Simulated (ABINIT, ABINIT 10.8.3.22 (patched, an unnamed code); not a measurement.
## LiHF2 (C2/m): bands and cutoff in G0W0 with ABINIT

What does each rung of G0W0 on LiHF2 (C2/m) cost, and what does it buy?

Main program and level: ABINIT 10.8.3.22 (patched build); PBEsol and many-body steps on it, plane waves.

## Step 1: Set-up

The structure is monoclinic, space group C2/m (No. 12). The conventional cell has a = 5.095 Å, b = 3.070 Å, c = 4.903 Å, α = 90.00°, β = 121.02°, γ = 90.00°. Li has 6 F at 2.00 to 2.04 Å nearest. Nearest to H lie 2 F at 1.14 Å. Nearest to F lie 1 H at 1.14 Å and 3 Li at 2.00 to 2.04 Å. Farther neighbours and most contacts between anions are not listed.

The cell and positions are those that the Materials Project relaxed with its own functionals (PBE, PBE+U or r2SCAN), kept fixed.

## Step 2: Empty states on the mesh, 4×4×2 mesh, 68 bands

This step: ABINIT 10.8.3.22 (patched build); DFT, PBEsol, plane waves, norm-conserving pseudopotentials.

The sums over transitions need many empty states on a uniform mesh; this step solves for them.

Contents of run.abi:

```
acell 3*1.0 Angstrom
rprim 
  2.547496000000 -1.534899000000 0.000000000000
  2.547496000000 1.534899000000 0.000000000000
  -2.526944000000 -0.000000000000 4.201520000000
ntypat 3
znucl 3 1 9
natom 4
typat 1 2 3 3
xred 
  0.000000000000 0.000000000000 0.000000000000
  0.000000000000 0.000000000000 0.500000000000
  0.209803000000 0.209803000000 0.750702000000
  0.790197000000 0.790197000000 0.249298000000
pp_dirpath "pseudos"
pseudos "Li.upf, H.upf, F.upf"
ecut 36
ngkpt 4 4 2
nshiftk 1
shiftk 0 0 0
kptopt 1
chksymbreak 0
iscf -2
irdden 1
istwfk *1
nband 68
nbdbuf 6
tolwfr 1e-09
nstep 60
prtvol 0
indata_prefix "in"
outdata_prefix "out"
tmpdata_prefix "tmp"
```

Launch:

```console
$ abinit run.abi > log
```

Numbers of over 12 decimals in the logs are rounded to 6 here.

Output:

```text
.Version 10.8.3.22 of ABINIT. v10.8.2 released Aug 2026.

 Symmetries : space group C2/m (# 12); Bravais mC (1-face-center monocl.)
[... echo of the input left out ...]
== DATASET  1 ==================================================================
-   mpi_nproc: 1, omp_nthreads: -1 (-1 if OMP is not activated)

--- !DatasetInfo
iteration_state: {dtset: 1, }
dimensions: {natom: 4, nkpt: 14, mband: 68, nsppol: 1, nspinor: 1, nspden: 1, mpw: 2327, }
cutoff_energies: {ecut:  36.0, pawecutdg:  -1.0, }
[...]
2.39177    2.39417    2.44829    2.45026    2.46333    2.47582    2.53629    2.54467
   2.60056    2.61312    2.70074    2.75761    2.81141    2.84884    2.85526    2.90238
   2.92483    2.96166    2.97065    2.97343
 prteigrs : prtvol=0 or 1, do not print more k-points.

== END DATASET(S) ==============================================================
================================================================================

 -outvars: echo values of variables after computation  --------
            nband          68
             nkpt          14
          spgroup          12
 [... the other variables as echoed above ...]

 Calculation completed.
```

Wall time 31 s (1 MPI rank of Arm Neoverse V2, shared host); peak memory 0.09 GiB.

Numbers from this step:

```yaml
gap: 8.408 eV
k_of_the_valence_top: 0, 0, 0.5
k_of_the_conduction_bottom: 0, 0, 0
least_direct_gap: 8.531 eV
k_points_computed: 14
lowest_point_of_the_top_converged_band_above_the_valence_top: 75.8272 eV
```

On this mesh the gap is 8.408 eV.

The density comes from a self-consistent run that is not shown.

## Step 3: Screening, 4×4×2 mesh, 17 bands, screening to 62.6 eV

The RPA dielectric matrix is built and inverted for each q.

This step: RPA screening on PBEsol, plane waves, norm-conserving pseudopotentials.

Changes to run.abi since step 2:

```diff
@@ -22,10 +22,11 @@
 chksymbreak 0
-iscf -2
-irdden 1
 istwfk *1
-nband 68
-nbdbuf 6
-tolwfr 1e-09
-nstep 60
-prtvol 0
+occopt 1
+irdwfk 1
+optdriver 3
+nband 17
+ecuteps 2.3
+inclvkb 2
+awtr 1
+symchi 1
 indata_prefix "in"
```

Launch:

```console
$ abinit run.abi > log
```

Output:

```text
.Version 10.8.3.22 of ABINIT. v10.8.2 released Aug 2026.

 Symmetries : space group C2/m (# 12); Bravais mC (1-face-center monocl.)
[... echo of the input left out ...]
== DATASET  1 ==================================================================
-   mpi_nproc: 1, omp_nthreads: -1 (-1 if OMP is not activated)

--- !DatasetInfo
iteration_state: {dtset: 1, }
dimensions: {natom: 4, nkpt: 14, mband: 17, nsppol: 1, nspinor: 1, nspden: 1, mpw: 2327, }
cutoff_energies: {ecut:  36.0, pawecutdg:  -1.0, }
electrons: {nelect:   1.80000000E+01, charge:   0.00000000E+00, occopt:   1.00000000E+00, tsmear:   1.00000000E-02, }

 SCREENING: Calculation of the susceptibility and dielectric matrices

 Based on a program developped by R.W. Godby, V. Olevano, G. Onida, and L. Reining.
 Incorporated in ABINIT by V. Olevano, G.-M. Rignanese, and M. Torrent.
.Using double precision arithmetic ; gwpc =  8

[... cell and pseudopotentials left out ...]
--------------------------------------------------------------------------------

 ==== K-mesh for the wavefunctions ====
 Number of points in the irreducible wedge :    14
[... list of points left out ...]
 Together with  4 symmetry operations and time-reversal symmetry
 yields    32 points in the full Brillouin Zone.

 ==== Q-mesh for the screening function ====
 Number of points in the irreducible wedge :    14
[... list of points left out ...]
 Together with  4 symmetry operations and time-reversal symmetry
 yields    32 points in the full Brillouin Zone.

 setmesh: FFT mesh size selected  =    18x   18x   27
          total number of points  =         8748

 vcoul_init : cutoff-mode = AUXILIARY_FUNCTION
 q-points for optical limit:   1
     1)      0.000010    0.000020    0.000030

- screening: taking advantage of time-reversal symmetry
- Maximum band index for partially occupied states nbvw = 9
- Remaining bands to be divided among processors   nbcw = 8
- Number of bands treated by each node ~8

 Number of electrons calculated from density =   18.0000; Expected =   18.0000
 average of density, n =  0.081179
 r_s =    1.4327
 omega_plasma =   27.4839 [eV]

 calculating chi0 at frequencies [eV] :
  1    0.000000E+00    0.000000E+00
  2    0.000000E+00    2.748392E+01

--------------------------------------------------------------------------------
  q-point number  1        q = ( 0.000000, 0.000000, 0.000000) [r.l.u.]
--------------------------------------------------------------------------------
[... chi0 elements left out ...]
 For q-point:  0.000010 0.000020 0.000030
  dielectric constant =   1.9795
  dielectric constant without local fields =   2.0404

  Average fulfillment of the sum rule on Im[epsilon] for q-point    1 :     16.21  [%]
[... wings left out ...]
  q-point number  2        q = ( 0.250000, 0.000000, 0.000000) [r.l.u.]
--------------------------------------------------------------------------------
[... chi0 elements left out ...]
  Average fulfillment of the sum rule on Im[epsilon] for q-point    2 :     24.83  [%]

 [... 12 further q-points ...]
```

Wall time 4.2 s (1 MPI rank); peak memory 0.17 GiB.

Numbers from this step:

```
ε∞ with local fields, on this mesh, along the program's q direction : 1.980
the same without local fields                                       : 2.040
plasma frequency                                                    : 27.48 eV
plane waves in the screening matrix                                 : 31
```

Local fields lower ε∞ by 3 %. On a Γ-centred mesh this coarse the value itself is usually too large, while a short band sum pulls it down.

## Step 4: 17 bands, 62.6 eV

The self-energy is evaluated for the states that the input lists, and the levels follow from it, in one-shot runs by the linearised quasiparticle equation.

This step: G0W0 on PBEsol, plane waves, norm-conserving pseudopotentials.

Changes to run.abi since step 3:

```diff
@@ -25,8 +25,17 @@
 irdwfk 1
-optdriver 3
+optdriver 4
 nband 17
+gwcalctyp 0
+ecutsigx 36
+symsigma 1
+nkptgw 2
+kptgw 
+  0.0000000000 0.0000000000 0.5000000000
+  0.0000000000 0.0000000000 0.0000000000
+bdgw 
+  8 11
+  8 11
 ecuteps 2.3
-inclvkb 2
-awtr 1
-symchi 1
+irdscr 1
+ppmodel 1
 indata_prefix "in"
```

Launch:

```console
$ abinit run.abi > log
```

Output:

```text
.Version 10.8.3.22 of ABINIT. v10.8.2 released Aug 2026.

 Symmetries : space group C2/m (# 12); Bravais mC (1-face-center monocl.)
[... echo of the input left out ...]
== DATASET  1 ==================================================================
-   mpi_nproc: 1, omp_nthreads: -1 (-1 if OMP is not activated)

--- !DatasetInfo
iteration_state: {dtset: 1, }
dimensions: {natom: 4, nkpt: 14, mband: 17, nsppol: 1, nspinor: 1, nspden: 1, mpw: 2327, }
cutoff_energies: {ecut:  36.0, pawecutdg:  -1.0, }
electrons: {nelect:   1.80000000E+01, charge:   0.00000000E+00, occopt:   1.00000000E+00, tsmear:   1.00000000E-02, }

 SIGMA: Calculation of the GW corrections

 Based on a program developped by R.W. Godby, V. Olevano, G. Onida, and L. Reining.
 Incorporated in ABINIT by V. Olevano, G.-M. Rignanese, and M. Torrent.
.Using double precision arithmetic ; gwpc =  8

[... cell and pseudopotentials left out ...]
--------------------------------------------------------------------------------

 ==== K-mesh for the wavefunctions ====
 Number of points in the irreducible wedge :    14
[... list of points left out ...]
 Together with  4 symmetry operations and time-reversal symmetry
 yields    32 points in the full Brillouin Zone.

 ==== Q-mesh for screening function ====
 Number of points in the irreducible wedge :    14
[... list of points left out ...]
 Together with  4 symmetry operations and time-reversal symmetry
 yields    32 points in the full Brillouin Zone.

 vcoul_init : cutoff-mode = AUXILIARY_FUNCTION
 q-points for optical limit:   1
     1)      0.000010    0.000020    0.000030
 setmesh: FFT mesh size selected  =    27x   27x   45
          total number of points  =        32805

 Number of electrons calculated from density =   18.0000; Expected =   18.0000
 average of density, n =  0.081179
 r_s =    1.4327
 omega_plasma =   27.4839 [eV]

 === KS Band Gaps ===
  >>>> For spin  1
   Minimum direct gap =   8.5313 [eV], located at k-point      :   0.0000  0.0000  0.0000
   Fundamental gap    =   8.4081 [eV], Top of valence bands at :   0.0000  0.0000  0.5000
                                       Bottom of conduction at :   0.0000  0.0000  0.0000
 SIGMA fundamental parameters:
 PLASMON POLE MODEL  1
 number of plane-waves for SigmaX                 2327
 number of plane-waves for SigmaC and W             31
 number of plane-waves for wavefunctions          2327
 number of bands                                    17
 number of independent spin polarizations            1
 number of spinorial components                      1
 number of k-points in IBZ                          14
 number of q-points in IBZ                          14
 number of symmetry operations                       4
 number of k-points in BZ                           32
 number of q-points in BZ                           32
 number of frequencies for dSigma/dE                 9
 frequency step for dSigma/dE [eV]                0.25
 number of omega for Sigma on real axis              0
 max omega for Sigma on real axis  [eV]           0.00
 zcut for avoiding poles [eV]                     0.10

 EPSILON^-1 parameters (SCR file):
 dimension of the eps^-1 matrix on file             31
 dimension of the eps^-1 matrix used                31
 number of plane-waves for wavefunctions          2327
 number of bands                                    17
 number of q-points in IBZ                          14
 number of frequencies                               2
 number of real frequencies                          1
 number of imag frequencies                          1

 matrix elements of self-energy operator (all in [eV])

 Perturbative Calculation

--- !SelfEnergy_ee
iteration_state: {dtset: 1, }
kpoint     : [   0.000,    0.000,    0.500, ]
spin       : 1
KS_gap     :    9.591
QP_gap     :   15.002
Delta_QP_KS:    5.411
data: !SigmaeeData |
     Band     E0 <VxcDFT>   SigX SigC(E0)      Z dSigC/dE  Sig(E)    E-E0       E
        8  -2.711 -22.449 -30.373   4.289   0.840  -0.190 -25.502  -3.052  -5.764
        9  -2.601 -22.716 -30.636   4.365   0.839  -0.193 -25.697  -2.981  -5.582
       10   6.990 -10.436  -5.691  -2.057   0.904  -0.106  -8.006   2.430   9.420
       11   9.683 -11.936  -6.668  -2.215   0.898  -0.114  -9.196   2.740  12.423

--- !SelfEnergy_ee
iteration_state: {dtset: 1, }
kpoint     : [   0.000,    0.000,    0.000, ]
spin       : 1
KS_gap     :    8.531
QP_gap     :   13.647
Delta_QP_KS:    5.115
data: !SigmaeeData |
     Band     E0 <VxcDFT>   SigX SigC(E0)      Z dSigC/dE  Sig(E)    E-E0       E
        8  -2.809 -22.503 -30.483   4.378   0.838  -0.193 -25.521  -3.017  -5.827
        9  -2.724 -23.300 -30.563   3.921   0.847  -0.180 -26.132  -2.832  -5.556
       10   5.807 -10.780  -6.129  -2.128   0.905  -0.105  -8.497   2.283   8.091
       11  10.146  -8.563  -3.435  -2.146   0.910  -0.099  -5.850   2.713  12.859

== END DATASET(S) ==============================================================
================================================================================

 -outvars: echo values of variables after computation  --------
           etotal      0.0000000000E+00
            nband          17
             nkpt          14
          spgroup          12
 [... the other variables as echoed above ...]

 Calculation completed.
```

Elapsed: 2.2 s, on 1 MPI rank; peak memory 0.17 GiB.

Numbers from this step:

| Property | Result |
| --- | --- |
| G0W0 gap on the points computed | 13.65 eV |
| starting gap on the mesh | 8.408 eV |
| k of the valence top | 0, 0, 0 |
| k of the conduction bottom | 0, 0, 0 |
| Z at the valence top | 0.847 |
| Z at the conduction bottom | 0.905 |
| least direct G0W0 gap on the computed points | 13.65 eV |

The gap on the mesh goes from 8.41 eV to 13.65 eV, a correction of +5.24 eV.

## Step 5: Screening, 4×4×2 mesh, 30 bands, screening to 114.3 eV

This step: RPA screening on PBEsol, plane waves, norm-conserving pseudopotentials.

Changes to run.abi since step 4:

```diff
@@ -25,17 +25,8 @@
 irdwfk 1
-optdriver 4
-nband 17
-gwcalctyp 0
-ecutsigx 36
-symsigma 1
-nkptgw 2
-kptgw 
-  0.0000000000 0.0000000000 0.5000000000
-  0.0000000000 0.0000000000 0.0000000000
-bdgw 
-  8 11
-  8 11
-ecuteps 2.3
-irdscr 1
-ppmodel 1
+optdriver 3
+nband 30
+ecuteps 4.2
+inclvkb 2
+awtr 1
+symchi 1
 indata_prefix "in"
```

Launch:

```console
$ abinit run.abi > log
```

Output:

```text
.Version 10.8.3.22 of ABINIT. v10.8.2 released Aug 2026.

 Symmetries : space group C2/m (# 12); Bravais mC (1-face-center monocl.)
[... echo of the input left out ...]
== DATASET  1 ==================================================================
-   mpi_nproc: 1, omp_nthreads: -1 (-1 if OMP is not activated)

--- !DatasetInfo
iteration_state: {dtset: 1, }
dimensions: {natom: 4, nkpt: 14, mband: 30, nsppol: 1, nspinor: 1, nspden: 1, mpw: 2327, }
cutoff_energies: {ecut:  36.0, pawecutdg:  -1.0, }
electrons: {nelect:   1.80000000E+01, charge:   0.00000000E+00, occopt:   1.00000000E+00, tsmear:   1.00000000E-02, }

 SCREENING: Calculation of the susceptibility and dielectric matrices

 Based on a program developped by R.W. Godby, V. Olevano, G. Onida, and L. Reining.
 Incorporated in ABINIT by V. Olevano, G.-M. Rignanese, and M. Torrent.
.Using double precision arithmetic ; gwpc =  8

[... cell and pseudopotentials left out ...]
--------------------------------------------------------------------------------

 ==== K-mesh for the wavefunctions ====
 Number of points in the irreducible wedge :    14
[... list of points left out ...]
 Together with  4 symmetry operations and time-reversal symmetry
 yields    32 points in the full Brillouin Zone.

 ==== Q-mesh for the screening function ====
 Number of points in the irreducible wedge :    14
[... list of points left out ...]
 Together with  4 symmetry operations and time-reversal symmetry
 yields    32 points in the full Brillouin Zone.

 setmesh: FFT mesh size selected  =    20x   20x   30
          total number of points  =        12000

 vcoul_init : cutoff-mode = AUXILIARY_FUNCTION
 q-points for optical limit:   1
     1)      0.000010    0.000020    0.000030

- screening: taking advantage of time-reversal symmetry
- Maximum band index for partially occupied states nbvw = 9
- Remaining bands to be divided among processors   nbcw = 21
- Number of bands treated by each node ~21

 Number of electrons calculated from density =   18.0000; Expected =   18.0000
 average of density, n =  0.081179
 r_s =    1.4327
 omega_plasma =   27.4839 [eV]

 calculating chi0 at frequencies [eV] :
  1    0.000000E+00    0.000000E+00
  2    0.000000E+00    2.748392E+01

--------------------------------------------------------------------------------
  q-point number  1        q = ( 0.000000, 0.000000, 0.000000) [r.l.u.]
--------------------------------------------------------------------------------
[... chi0 elements left out ...]
 For q-point:  0.000010 0.000020 0.000030
  dielectric constant =   2.0530
  dielectric constant without local fields =   2.1438

  Average fulfillment of the sum rule on Im[epsilon] for q-point    1 :     30.15  [%]
[... wings left out ...]
  q-point number  2        q = ( 0.250000, 0.000000, 0.000000) [r.l.u.]
--------------------------------------------------------------------------------
[... chi0 elements left out ...]
  Average fulfillment of the sum rule on Im[epsilon] for q-point    2 :     43.68  [%]

 [... 12 further q-points ...]
```

It took 11 s on 1 MPI rank; peak memory 0.18 GiB.

This step gave:

* ε∞ with local fields, on this mesh, along the program's q direction: 2.053
* the same without local fields: 2.144
* plasma frequency: 27.48 eV
* plane waves in the screening matrix: 89

[end of part 1 of 2]

[Paths, hosts, dates, memory and timing lines, banners, echoed tables and standing remarks are left out of the program output.]

[Logs are printed without paths, hosts, clocks, repeated set-up lines and the standing remarks that a program may print on its own settings, such as how far it seeks lower states.]

[Runs of the session that timed out or met a known fault of the program may be left out.]

[Hosts, paths, dates, database ids (printed as entryN), source tags and the programs' standing remarks are cut or masked in the printed files.]

[G0W0 gaps are taken among the corrected bands and points alone; a level outside them can change the order at an edge.]

[Where the unnamed code stands beside ABINIT at settings called matched, ABINIT's density can come from a denser mesh and the files from another edition; pairs whose starting gaps differed by over 0.03 eV were left out, so agreement reads better than it is.]
